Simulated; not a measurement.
**As_S in CaLa2S4 (I-42d), charge 0**

One charge state (0) of a substitutional impurity in CaLa2S4 (I-42d), run in a cell of 28 host atoms with 1 S taken out and 1 As put in.

Program: an electronic-structure code. Level of theory: plane-wave PAW DFT, PBEsol; relaxation and single points of a defect supercell. Results are calculated unless marked as measured.

## (1) Starting point

The cell holds 28 atoms: 4 Ca, 8 La, 15 S and 1 As. Its edges and angles: a = 8.547 Å, b = 8.547 Å, c = 8.593 Å, α = 90.0°, β = 90.0°, γ = 90.0°. It derives from CaLa2S4 (space group I-42d). Nearest the centre at fractional (0.823, 0.575, 0.551): As16 at 0.00 Å, Ca2 at 2.86 Å, La6 at 2.88 Å, La8 at 2.89 Å, La12 at 3.01 Å, Ca3 at 3.06 Å, La9 at 3.09 Å, S18 at 3.26 Å.

Known beforehand: the electronic dielectric constant, (7.84, 7.84, 7.91), and the static one, (19.33, 19.33, 21.07), computed on the host (DFPT, PBEsol).

The cell's shortest repeat is 8.5 Å.

The total moment is held at 1 μB.

## (2) Relaxation, PBEsol

Each atom starts 0.03 Å or so off its site in a random direction. Forces are taken on a 2×2×2 shifted mesh. The electron count is odd, so at least one spin is unpaired; this run locks the moment at 1 μB.

Contents of q0_M1.relax/input.yaml:

```yaml
crystal:
  lattice:
    - [8.54720124, 0.0, 0.0]
    - [0.0, 8.54720124, 0.0]
    - [0.0, 0.0, 8.59312352]
  atoms:
    - { symbol: Ca, position: [0.0, 0.0, 0.0] }
    - { symbol: Ca, position: [0.5, 0.5, 0.5] }
    - { symbol: Ca, position: [0.0, 0.5, 0.25] }
    - { symbol: Ca, position: [0.5, 0.0, 0.75] }
    - { symbol: La, position: [0.37057024, 0.75, 0.125] }
    - { symbol: La, position: [0.87057024, 0.25, 0.625] }
    - { symbol: La, position: [0.25, 0.12942976, 0.375] }
    - { symbol: La, position: [0.75, 0.62942976, 0.875] }
    - { symbol: La, position: [0.12942976, 0.75, 0.625] }
    - { symbol: La, position: [0.62942976, 0.25, 0.125] }
    - { symbol: La, position: [0.25, 0.37057024, 0.875] }
    - { symbol: La, position: [0.75, 0.87057024, 0.375] }
    - { symbol: S, position: [0.07463264, 0.82254869, 0.30055676] }
    - { symbol: S, position: [0.57463264, 0.32254869, 0.80055676] }
    - { symbol: S, position: [0.32254869, 0.07463264, 0.05055676] }
    - { symbol: S, position: [0.82254869, 0.57463264, 0.55055676] }
    - { symbol: S, position: [0.32254869, 0.42536736, 0.19944324] }
    - { symbol: S, position: [0.82254869, 0.92536736, 0.69944324] }
    - { symbol: S, position: [0.17745131, 0.42536736, 0.55055676] }
    - { symbol: S, position: [0.67745131, 0.92536736, 0.05055676] }
    - { symbol: S, position: [0.42536736, 0.82254869, 0.44944324] }
    - { symbol: S, position: [0.92536736, 0.32254869, 0.94944324] }
    - { symbol: S, position: [0.07463264, 0.67745131, 0.94944324] }
    - { symbol: S, position: [0.57463264, 0.17745131, 0.44944324] }
    - { symbol: S, position: [0.17745131, 0.07463264, 0.69944324] }
    - { symbol: S, position: [0.67745131, 0.57463264, 0.19944324] }
    - { symbol: S, position: [0.42536736, 0.67745131, 0.80055676] }
    - { symbol: S, position: [0.92536736, 0.17745131, 0.30055676] }
  supercell: [1, 1, 1]
  defects: [{ substitution: { at: 15, symbol: As } }]
basis:
  ecutwfc: 420
  xc_grid: 2
hamiltonian:
  xc: pbesol
  pseudopotentials: { kind: paw, paw: { folder: soft_1 }, xc_functional: pbe }
kpoints:
  mp_grid: { grid: [2, 2, 2], shift: [0.5, 0.5, 0.5] }
magnetization:
  spin_polarized: true
  initial_magnetization: 1
  spin_locking: { lock_magnetization: hard }
scf:
  occupations: { method: fixed }
  max_iter: 60
output:
  forces: true
  charged_corrections:
    epsilon: [7.84, 7.84, 7.91]
    static_epsilon: [19.33, 19.33, 21.07]
relax:
  f_tol: 0.02
  max_steps: 80
  random_displacement: { amplitude: 0.03, seed: 8719 }
checkpoint:
  write: "../q0_M1.relax.run"
  compress: false
  write_wavefunctions: true
  write_every: 100000
```

The run is started by

```
dft run input.yaml --threads 4 --pin off --max-ram 15073MiB --backend cpu --events-out ev --progress --plain --runs-dir out
```

Numbers of over 12 decimals in the logs are rounded to 6 here.

Log:

```text
[... repeated set-up lines and file paths are left out, and long positions are rounded to six places ...]
Engine: dft, x86_64-unknown-linux-gnu
Pseudopotentials: kind: paw
Pseudopotential: Ca, paw, valence charge 10, recommended cutoff 420 eV (normal), soft_1/Ca.paw
Pseudopotential: La, paw, valence charge 11, recommended cutoff 420 eV (normal), soft_1/La.paw
Pseudopotential: S, paw, valence charge 6, recommended cutoff 420 eV (normal), soft_1/S.paw
Pseudopotential: As, paw, valence charge 15, recommended cutoff 420 eV (normal), soft_1/As.paw
Functional definition: PBEsol
  exchange = pbesol_x
  correlation = pbesol_c
Crystal: 28 atoms, lattice volume = 627.768 Å³
Basis set: ecut = 420 eV, 12245 PW (Γ), exchange–correlation on 120×120×120 points (8 copies of the dense FFT grid, shifted against one another)
Bands: 145, of which v1, the nominal top of the filled ones, is band 117 counted from 1 (116 counted from 0)
Symmetry: 1 space group operations
k-points: 4 of 8 (time reversal used)
Non-local potential: Ca, projectors of the file, l = 0: 3, l = 1: 2, l = 2: 2
Non-local potential: La, projectors of the file, l = 0: 3, l = 1: 2, l = 2: 2, l = 3: 3
Non-local potential: S, projectors of the file, l = 0: 2, l = 1: 2, l = 2: 1
Non-local potential: As, projectors of the file, l = 0: 2, l = 1: 2, l = 2: 3, l = 3: 1
PAW form: soft (Blöchl's): semilocal exchange-correlation on the pseudo side does not see the compensation charge
PAW frozen core: Ca, regenerated for the run's functional, and the local potential with it (the file was generated under x = pbe(κ = 0.804, μ = 0.219515), c = pbe(β = 0.066725))
PAW frozen core: La, regenerated for the run's functional, and the local potential with it (the file was generated under x = pbe(κ = 0.804, μ = 0.219515), c = pbe(β = 0.066725))
PAW frozen core: S, regenerated for the run's functional, and the local potential with it (the file was generated under x = pbe(κ = 0.804, μ = 0.219515), c = pbe(β = 0.066725))
PAW frozen core: As, regenerated for the run's functional, and the local potential with it (the file was generated under x = pbe(κ = 0.804, μ = 0.219515), c = pbe(β = 0.066725))
PAW one-centre angular grid: Ca, 110 points (default); XC on 64 Gauss nodes
PAW one-centre angular grid: La, 590 points (default); XC on 64 Gauss nodes
PAW one-centre angular grid: S, 110 points (default); XC on 64 Gauss nodes
PAW one-centre angular grid: As, 590 points (default); XC on 64 Gauss nodes
Initial density: superposition of atomic densities (chi_scale 0.1, normalization cell, long waves kept (reshape's long-wave potential 0.07 eV rms))
Starting moments: Σ|m| = 1 μB on 28 of 28 sites
Initial wavefunctions: pseudopotential atomic-orbital guess
Functional: x = pbesol(κ = 0.804, μ = 0.123457), c = pbesol(β = 0.046)
SCF iter   1: F=—  HF=-74616.657829 eV  |F-HF|=—  |Δ(HF+E_count)|=         —  Δρ=1.83e-2 (↑1.72e-2 ↓1.83e-2)  dr2=1.97e1  dr2_m=1.80e-2  M=1.000 μB ∫|m|=1.001 μB  β_m=0.30  ethr=3.10e-3  ⟨swp⟩=7.2  Hψ=4116  notcnv=0  defer=169
preconditioner: auto → Resta (q_TF=auto, 2.313 Å⁻¹)  ε∞=5.3  [insulator: Δε(μ)=0.024 eV  Ē_g=9.471 eV  n_scr=122 (ndim 8)  ℏωp=19.6 eV  f_vac=0.000  ε∞_Penn≈5.3]
spin=Collinear: Resta preconditioning applied to the charge; magnetization (m = ρ↑ − ρ↓) channel mixes plain (no charge-response kernel on spin).
SCF iter   2: F=—  HF=-74613.599325 eV  |F-HF|=—  |Δ(HF+E_count)|=    3.06e0  Δρ=1.06e-2 (↑1.04e-2 ↓1.06e-2)  dr2=4.62e0  dr2_m=2.53e-2  M=1.000 μB ∫|m|=1.006 μB  β_m=0.43  ethr=3.10e-3  ⟨swp⟩=4.5  Hψ=1819  notcnv=0  defer=204
SCF iter   3: F=—  HF=-74612.677852 eV  |F-HF|=—  |Δ(HF+E_count)|=   9.21e-1  Δρ=4.72e-3 (↑4.53e-3 ↓4.72e-3)  dr2=5.67e-1  dr2_m=1.11e-2  M=1.000 μB ∫|m|=1.017 μB  β_m=0.58  ethr=1.98e-3  ⟨swp⟩=4.0  Hψ=3695  notcnv=0  defer=194
SCF iter   4: F=—  HF=-74612.621138 eV  |F-HF|=—  |Δ(HF+E_count)|=   5.67e-2  Δρ=1.88e-3 (↑1.67e-3 ↓1.88e-3)  dr2=8.19e-2  dr2_m=2.00e-3  M=1.000 μB ∫|m|=1.025 μB  β_m=0.67  ethr=2.43e-4  ⟨swp⟩=4.2  Hψ=2005  notcnv=0  defer=212
SCF iter   5: F=—  HF=-74612.626352 eV  |F-HF|=—  |Δ(HF+E_count)|=   5.21e-3  Δρ=4.50e-4 (↑3.82e-4 ↓4.50e-4)  dr2=5.91e-3  dr2_m=8.46e-5  M=1.000 μB ∫|m|=1.029 μB  β_m=0.75  ethr=3.52e-5  ⟨swp⟩=3.6  Hψ=1546  notcnv=0  defer=212
SCF iter   6: F=—  HF=-74612.626846 eV  |F-HF|=—  |Δ(HF+E_count)|=   4.94e-4  Δρ=1.67e-4 (↑1.30e-4 ↓1.67e-4)  dr2=8.48e-4  dr2_m=1.65e-5  M=1.000 μB ∫|m|=1.029 μB  β_m=0.84  ethr=2.54e-6  ⟨swp⟩=3.2  Hψ=1553  notcnv=0  defer=212
SCF iter   7: F=—  HF=-74612.626936 eV  |F-HF|=—  |Δ(HF+E_count)|=   9.05e-5  Δρ=5.35e-5 (↑3.92e-5 ↓5.35e-5)  dr2=8.52e-5  dr2_m=1.82e-6  M=1.000 μB ∫|m|=1.029 μB  β_m=0.88  ethr=3.64e-7  ⟨swp⟩=2.0  Hψ=1516  notcnv=0  defer=212
SCF iter   8: F=—  HF=-74612.626938 eV  |F-HF|=—  |Δ(HF+E_count)|=   1.92e-6  Δρ=1.32e-5 (↑1.08e-5 ↓1.32e-5)  dr2=5.17e-6  dr2_m=1.31e-7  M=1.000 μB ∫|m|=1.029 μB  β_m=0.93  ethr=4.29e-9  ⟨swp⟩=4.0  Hψ=4442  notcnv=0
SCF iter   9: F=-74612.626937 eV  HF=-74612.626939 eV  |F-HF|=1.33e-6  |Δ(HF+E_count)|=   5.25e-7  Δρ=4.35e-6 (↑3.98e-6 ↓4.35e-6)  dr2=8.18e-7  dr2_m=1.07e-8  M=1.000 μB ∫|m|=1.029 μB  ethr=2.22e-9  ⟨swp⟩=4.0  Hψ=3924  notcnv=0
SCF 1 converged in 9 iterations: F = -74612.626937 eV  dr2 = 8.18e-7
  greatest PAW one-centre occupation: 0.999 electrons in one spin orbital (limit 2), on the As atom at site 15 (counted from 0), in its partial waves of l = 2
relax step   1: F+E_penalty+E_count = -74612.62693729 eV  Δ(F+E_penalty+E_count) = +0.000e0 eV  max|allowed force component| = 9.020e-1 eV/Å  Δτ_max = 0.0000 Å  (9 SCF iters, dr2 threshold 1.00e-5 eV, accepted)
[... the SCF cycles and remarks between the steps are left out from here to the last step ...]
relax step   2: F+E_penalty+E_count = -74612.76761977 eV  Δ(F+E_penalty+E_count) = -1.407e-1 eV  max|allowed force component| = 6.390e-1 eV/Å  Δτ_max = 0.1967 Å  (7 SCF iters, dr2 threshold 5.09e-5 eV, accepted)
relax step   3: F+E_penalty+E_count = -74612.94106394 eV  Δ(F+E_penalty+E_count) = -1.734e-1 eV  max|allowed force component| = 1.239e-1 eV/Å  Δτ_max = 0.0825 Å  (6 SCF iters, dr2 threshold 2.55e-5 eV, accepted)
relax step   4: F+E_penalty+E_count = -74612.94341530 eV  Δ(F+E_penalty+E_count) = -2.351e-3 eV  max|allowed force component| = 1.488e-1 eV/Å  Δτ_max = 0.0614 Å  (7 SCF iters, dr2 threshold 9.59e-7 eV, accepted)
relax step   5: F+E_penalty+E_count = -74612.95393000 eV  Δ(F+E_penalty+E_count) = -1.051e-2 eV  max|allowed force component| = 5.030e-2 eV/Å  Δτ_max = 0.0451 Å  (5 SCF iters, dr2 threshold 1.38e-6 eV, accepted)
SCF iter   1: F=—  HF=-74612.954814 eV  |F-HF|=—  |Δ(HF+E_count)|=         —  Δρ=1.79e-4 (↑1.76e-4 ↓1.79e-4)  dr2=7.61e-4  dr2_m=4.67e-5  M=1.000 μB ∫|m|=1.044 μB  β_m=0.30  ethr=4.56e-6  ⟨swp⟩=5.9  Hψ=2354  notcnv=0  defer=212
SCF iter   2: F=—  HF=-74612.954736 eV  |F-HF|=—  |Δ(HF+E_count)|=   7.86e-5  Δρ=1.28e-4 (↑1.21e-4 ↓1.28e-4)  dr2=3.49e-4  dr2_m=2.57e-5  M=1.000 μB ∫|m|=1.044 μB  β_m=0.62  ethr=3.27e-7  ⟨swp⟩=2.0  Hψ=1543  notcnv=0  defer=212
SCF iter   3: F=—  HF=-74612.954694 eV  |F-HF|=—  |Δ(HF+E_count)|=   4.13e-5  Δρ=2.49e-5 (↑1.85e-5 ↓2.49e-5)  dr2=1.05e-5  dr2_m=9.02e-7  M=1.000 μB ∫|m|=1.044 μB  β_m=0.75  ethr=1.50e-7  ⟨swp⟩=2.0  Hψ=1904  notcnv=0  defer=210
SCF iter   4: F=—  HF=-74612.954441 eV  |F-HF|=—  |Δ(HF+E_count)|=   2.54e-4  Δρ=6.38e-6 (↑6.23e-6 ↓6.38e-6)  dr2=7.97e-7  dr2_m=3.96e-8  M=1.000 μB ∫|m|=1.044 μB  β_m=0.79  ethr=4.50e-9  ⟨swp⟩=2.5  Hψ=1892  notcnv=0  defer=167
iter 5 did not close the SCF: its close was put off for a magnetic moment that had not settled (scf_convergence_deferred on its scf_iter line)
SCF iter   5: F=-74612.954441 eV  HF=-74612.954441 eV  |F-HF|=6.23e-9  |Δ(HF+E_count)|=   8.47e-9  Δρ=1.55e-6 (↑1.48e-6 ↓1.55e-6)  dr2=5.99e-8  dr2_m=1.76e-9  M=1.000 μB ∫|m|=1.044 μB  β_m=0.85  ethr=4.29e-11  ⟨swp⟩=5.0  Hψ=4346  notcnv=0
SCF iter   6: F=-74612.954441 eV  HF=-74612.954441 eV  |F-HF|=8.59e-10  |Δ(HF+E_count)|=   1.36e-8  Δρ=6.12e-7 (↑5.57e-7 ↓6.12e-7)  dr2=8.70e-9  dr2_m=1.68e-10  M=1.000 μB ∫|m|=1.044 μB  ethr=2.57e-11  ⟨swp⟩=2.0  Hψ=3462  notcnv=0
SCF 6 converged in 6 iterations: F = -74612.954441 eV  dr2 = 8.70e-9
relax step   6: F+E_penalty+E_count = -74612.95444067 eV  Δ(F+E_penalty+E_count) = -5.107e-4 eV  max|allowed force component| = 1.102e-2 eV/Å  Δτ_max = 0.0143 Å  (6 SCF iters, accepted)
NSCF: frozen V_eff on 4 k-points
the band table was solved once a step of the walk had ended and its energy, with any forces and stress, was formed, with the checks that follow a solve (7292 applications of the Hamiltonian). They found nothing against the state; [...]
SCF converged after 6 iterations
Stability checked in part: among states of this total moment the steps that led to this state did not find it unstable. No probe was made; neither looks for a lower state of another moment (fixed_total_moment; see scf.lower_state_search)
Magnetization: 1.0000 μB (117.0000 up, 116.0000 down)
Absolute magnetization: 1.0444 μB (∫|ρ↑−ρ↓|, with the PAW one-centre terms)
Spin contamination: 0.0024 ħ² per cell (⟨S²⟩ above its minimum at these occupations)
Per-site moments (μB) at R_I (Å): [(0.00188831, 1.175039), (0.00355535, 1.174769), (0.011738, 1.166579), [... 25 left out ...]
Free energy (F): -74612.954441 eV
Harris-Foulkes:  -74612.954441 eV  (|F-HF|=8.59e-10)
Internal energy: -74612.954441 eV  (E = F + TS)
E sigma→0 (E₀):  -74612.954441 eV
Fermi energy:    9.405407 (↑ 9.405407, ↓ 9.296858) eV
--- Per-component energies (eV) ---
  E_band       = -790.917839
  E_kinetic    = 4208.800473
  E_local      = -8640.492724  (includes V_loc(G=0)·N_el)
  E_nonlocal   = 1204.115544
  E_hartree    = 3358.437119
  E_xc         = -3052.824552
  E_vxc        = -3130.243607  (∫ρ·V_xc dr)
  E_paw        = -56865.392593  (= ΣΔE_a)
  E_vpaw       = -1149.972164  (= ΣTr[D̂ρ^β])
  E_aug_tail   = -0.000031  (compensation charges beyond the density's cutoff)
  E_ewald      = -14829.320815
  E_core_change = 3.723138  (= ΣΔE_core)
  E_smearing   = -0.000000  (= −TS)
  E_closure    = 0.000000  (closes the sum)
  Σ components = -74612.954441   (vs F -74612.954441, Δ=0.00e0)
--- Forces (eV/Å), atoms counted from 1 ---
  atom   1  Ca     0.00129747    -0.00169336     0.00048469
  atom   2  Ca    -0.00010834     0.00280732    -0.00150043
  atom   3  Ca    -0.00427978     0.00427079     0.00096170
  atom   4  Ca    -0.00257933     0.00130406    -0.00000070
  atom   5  La     0.00112926    -0.00166796     0.00068642
  atom   6  La     0.00280934     0.00283020     0.00446869
  atom   7  La     0.00291834    -0.00043331     0.00081624
  atom   8  La    -0.00054972    -0.00074149     0.00162431
  atom   9  La     0.00479420    -0.00486416     0.00342155
  atom  10  La     0.00078551     0.00223096     0.00135655
  atom  11  La    -0.00115928     0.00198942    -0.00154981
  atom  12  La     0.00103774     0.00089507    -0.00468523
  atom  13  S     -0.00424539     0.00072316     0.00111458
  atom  14  S      0.00144197    -0.00176419    -0.00043221
  atom  15  S      0.00060710     0.00003053    -0.00012080
  atom  16  As    -0.00973853     0.00988406     0.00440189
  atom  17  S     -0.00330785    -0.00114594    -0.00338391
  atom  18  S     -0.00241050    -0.00783690    -0.00059786
  atom  19  S      0.01102454    -0.00737736    -0.00125400
  atom  20  S      0.00030328     0.00006266    -0.00053354
  atom  21  S     -0.00032159     0.00096842    -0.00105511
  atom  22  S     -0.00071714    -0.00032162     0.00043227
  atom  23  S      0.00050434    -0.00131975    -0.00070890
  atom  24  S      0.00110485    -0.00297538     0.00060566
  atom  25  S     -0.00219948     0.00124031     0.00059288
  atom  26  S      0.00551892     0.00421527    -0.00529769
  atom  27  S     -0.00162607    -0.00000788     0.00139849
  atom  28  S     -0.00199383    -0.00132339    -0.00124155
  max |Σ_I F_I| component: 4.00e-5 eV/Å
--- Band table (eV; the first three rows and the last of 8) ---
  k-point 0 ↑: bands = ["-30.4188", "-30.4091", "-30.3360", "-30.2518", [... 137 left out ...] "12.4224", "12.4469", "12.4716", "12.4789"]
  k-point 1 ↑: bands = ["-30.4188", "-30.4091", "-30.3360", "-30.2518", [... 137 left out ...] "12.4271", "12.4402", "12.4635", "12.4810"]
  [... further k-points left out ...]
--- Relaxed structure (6 steps of the walk, 6 accepted, 0 SCFs on fresh bases) ---
  F+E_penalty+E_count = -74612.95444067 eV   max|allowed force component| = 1.102e-2 eV/Å
  atoms:
    - { symbol: Ca, position: [0.003216, -0.001863, 0.001571] }
    - { symbol: Ca, position: [0.492272, 0.501543, 0.501249] }
    - { symbol: Ca, position: [0.006082, 0.503335, 0.243678] }
    - { symbol: Ca, position: [0.499378, -0.003107, 0.747485] }
    - { symbol: La, position: [0.369595, 0.751434, 0.124336] }
    - { symbol: La, position: [0.869564, 0.246480, 0.627256] }
    - { symbol: La, position: [0.249191, 0.129635, 0.374459] }
    - { symbol: La, position: [0.747564, 0.623251, 0.884072] }
    - { symbol: La, position: [0.131663, 0.751198, 0.623579] }
    - { symbol: La, position: [0.628886, 0.250026, 0.125866] }
    - { symbol: La, position: [0.249957, 0.370902, 0.874282] }
    - { symbol: La, position: [0.748838, 0.877509, 0.364324] }
    - { symbol: S, position: [0.077562, 0.828595, 0.296121] }
    - { symbol: S, position: [0.574340, 0.319181, 0.802081] }
    - { symbol: S, position: [0.323582, 0.076098, 0.049897] }
    - { symbol: As, position: [0.822276, 0.593238, 0.549954] }
    - { symbol: S, position: [0.324539, 0.425519, 0.199088] }
    - { symbol: S, position: [0.822707, 0.907493, 0.692477] }
    - { symbol: S, position: [0.172099, 0.423349, 0.549944] }
    - { symbol: S, position: [0.676799, 0.926006, 0.042946] }
    - { symbol: S, position: [0.425307, 0.825995, 0.447749] }
    - { symbol: S, position: [0.925380, 0.319928, 0.950347] }
    - { symbol: S, position: [0.075512, 0.676043, 0.949666] }
    - { symbol: S, position: [0.574213, 0.179205, 0.451483] }
    - { symbol: S, position: [0.174985, 0.075586, 0.700424] }
    - { symbol: S, position: [0.678588, 0.573224, 0.206316] }
    - { symbol: S, position: [0.424884, 0.674861, 0.801037] }
    - { symbol: S, position: [0.924851, 0.181596, 0.300968] }
```

Wall time 64 s (4 threads of Intel Xeon 6975P-C (Granite Rapids), shared host); peak memory 2.3 GiB.

Step by step:

| step | energy less that of the first step (eV) | largest force component (eV/Å) |
| --- | --- | --- |
| 1 | 0.0000 | 0.9020 |
| 2 | -0.1407 | 0.6390 |
| 3 | -0.3141 | 0.1239 |
| 4 | -0.3165 | 0.1488 |
| 5 | -0.3270 | 0.0503 |
| 6 | -0.3275 | 0.0110 |

The atoms that moved most (Å, from the sites as typed, ahead of the random displacement, the mean shift of all atoms taken out):

| atom | dx | dy | dz | length |
| --- | --- | --- | --- | --- |
| S18 | 0.003 | -0.155 | -0.055 | 0.164 |
| As16 | 0.000 | 0.157 | 0.000 | 0.157 |
| La12 | -0.008 | 0.057 | -0.086 | 0.104 |
| La8 | -0.019 | -0.055 | 0.083 | 0.101 |
| Ca3 | 0.054 | 0.027 | -0.049 | 0.078 |
| Ca2 | -0.064 | 0.011 | 0.016 | 0.067 |
| S26 | 0.012 | -0.014 | 0.064 | 0.067 |
| S13 | 0.027 | 0.050 | -0.033 | 0.065 |

The relaxed structure:

```xyz
28
Lattice="8.5472 0.0000 0.0000 0.0000 8.5472 0.0000 0.0000 0.0000 8.5931" Properties=species:S:1:pos:R:3 pbc="T T T"
Ca    0.0275   -0.0159    0.0135
Ca    4.2075    4.2868    4.3073
Ca    0.0520    4.3021    2.0940
Ca    4.2683   -0.0266    6.4232
La    3.1590    6.4227    1.0684
La    7.4323    2.1067    5.3901
La    2.1299    1.1080    3.2178
La    6.3896    5.3270    7.5969
La    1.1254    6.4206    5.3585
La    5.3752    2.1370    1.0816
La    2.1364    3.1702    7.5128
La    6.4005    7.5002    3.1307
S     0.6629    7.0822    2.5446
S     4.9090    2.7281    6.8924
S     2.7657    0.6504    0.4288
As    7.0282    5.0705    4.7258
S     2.7739    3.6370    1.7108
S     7.0318    7.7565    5.9505
S     1.4710    3.6184    4.7257
S     5.7847    7.9148    0.3690
S     3.6352    7.0599    3.8476
S     7.9094    2.7345    8.1664
S     0.6454    5.7783    8.1606
S     4.9079    1.5317    3.8796
S     1.4956    0.6460    6.0188
S     5.8000    4.8995    1.7729
S     3.6316    5.7682    6.8834
S     7.9049    1.5521    2.5863
```

The largest force component ends at 0.0110 eV/Å, within the tolerance of 0.02 eV/Å. The energy fell by 0.33 eV, counted from the randomly displaced start.

Neighbours of As16 at the end:

| atom | distance (Å) |
| --- | --- |
| S18 | 2.952 |
| La8 | 2.952 |
| Ca2 | 2.957 |
| La12 | 2.974 |
| La9 | 3.036 |
| La6 | 3.064 |
| Ca3 | 3.160 |
| S26 | 3.203 |

(Part 1 of 2 ends here.)

[Logs are printed without paths, hosts, clocks, repeated set-up lines and the standing remarks that a program may print on its own settings, such as how far it seeks lower states.]

[Hosts, paths, dates, database ids (printed as entryN), source tags and the programs' standing remarks are cut or masked in the printed files.]

[A defect's name tells the site on which it was built; relaxed atoms can leave that site.]

[For some hosts the program warned that the k-mesh of the response run may be too coarse for force constants and the static dielectric constant; such warnings are not shown here.]
